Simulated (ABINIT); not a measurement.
BN (Qingsongite), treated twice.

It takes space group F-43m (No. 216, cubic). The conventional cell has a = 3.615 Å, b = 3.615 Å, c = 3.615 Å, α = 90.00°, β = 90.00°, γ = 90.00°. Nearest to B lie 4 N at 1.57 Å. Nearest to N lie 4 B at 1.57 Å. Farther neighbours and most contacts between anions are not listed.

```cif
data_structure
_symmetry_space_group_name_H-M 'P 1'
_symmetry_Int_Tables_number 1
_cell_length_a 2.5562
_cell_length_b 2.5562
_cell_length_c 2.5562
_cell_angle_alpha 60.000
_cell_angle_beta 60.000
_cell_angle_gamma 60.000
_cell_volume 11.81
loop_
_atom_site_label
_atom_site_type_symbol
_atom_site_fract_x
_atom_site_fract_y
_atom_site_fract_z
_atom_site_occupancy
B1 B 0.00000 0.00000 0.00000 1
N2 N 0.25000 0.25000 0.25000 1
```

The cell and positions come from the Crystallography Open Database and are kept as given unless a step says otherwise.

The first (ABINIT, G0W0 on LDA, norm-conserving files, 6×6×6 mesh, 34 bands, screening to 130.6 eV, Godby-Needs plasmon pole) moved the gap on the mesh from 4.42 eV to 6.04 eV.

Q: What gap does the second give (ABINIT, evGW0 on LDA, norm-conserving files, 6×6×6 mesh, 34 bands, screening to 130.6 eV, Godby-Needs plasmon pole, carried to self-consistency)?

6.26 eV, that is +0.22 eV from the first. Updating the levels in G widens the gap a little.

The 6×6×6 mesh is coarse for this cell, which bears on the long-range parts of exchange and screening.

Measured cost of this study's runs, whether or not they are used above (ABINIT, LDA, BN, 2 atoms, cutoff 36 Ha), all on 4 MPI ranks of Arm Neoverse N1, shared host:

| run | k-mesh | bands | screening cutoff | frequencies | runs | wall time |
| --- | --- | --- | --- | --- | --- | --- |
| SCF | 10×10×10 | – | – | – | 1 | 7.2 s |
| states at fixed density | 6×6×6 | 42 | – | – | 1 | 8.5 s |
| screening | 6×6×6 | 34 | 4.8 Ha | plasmon pole | 1 | 11 s |
| G0W0 self-energy | 6×6×6 | 34 | 4.8 Ha | plasmon pole | 1 | 3.4 s |
| evGW0 self-energy, one cycle | 6×6×6 | 34 | 4.8 Ha | plasmon pole | 3 | 38 to 39 s each |

Each time is that of one step. Some steps read the files of earlier runs, which need not all be listed here.

[Paths, hosts, dates, memory and timing lines, banners, echoed tables and standing remarks are left out of the program output.]

[Logs are printed without paths, hosts, clocks, repeated set-up lines and the standing remarks that a program may print on its own settings, such as how far it seeks lower states.]

[Runs of the session that timed out or met a known fault of the program may be left out.]

[Hosts, paths, dates, database ids (printed as entryN), source tags and the programs' standing remarks are cut or masked in the printed files.]

[G0W0 gaps are taken among the corrected bands and points alone; a level outside them can change the order at an edge.]

[Where the unnamed code stands beside ABINIT at settings called matched, ABINIT's density can come from a denser mesh and the files from another edition; pairs whose starting gaps differed by over 0.03 eV were left out, so agreement reads better than it is.]
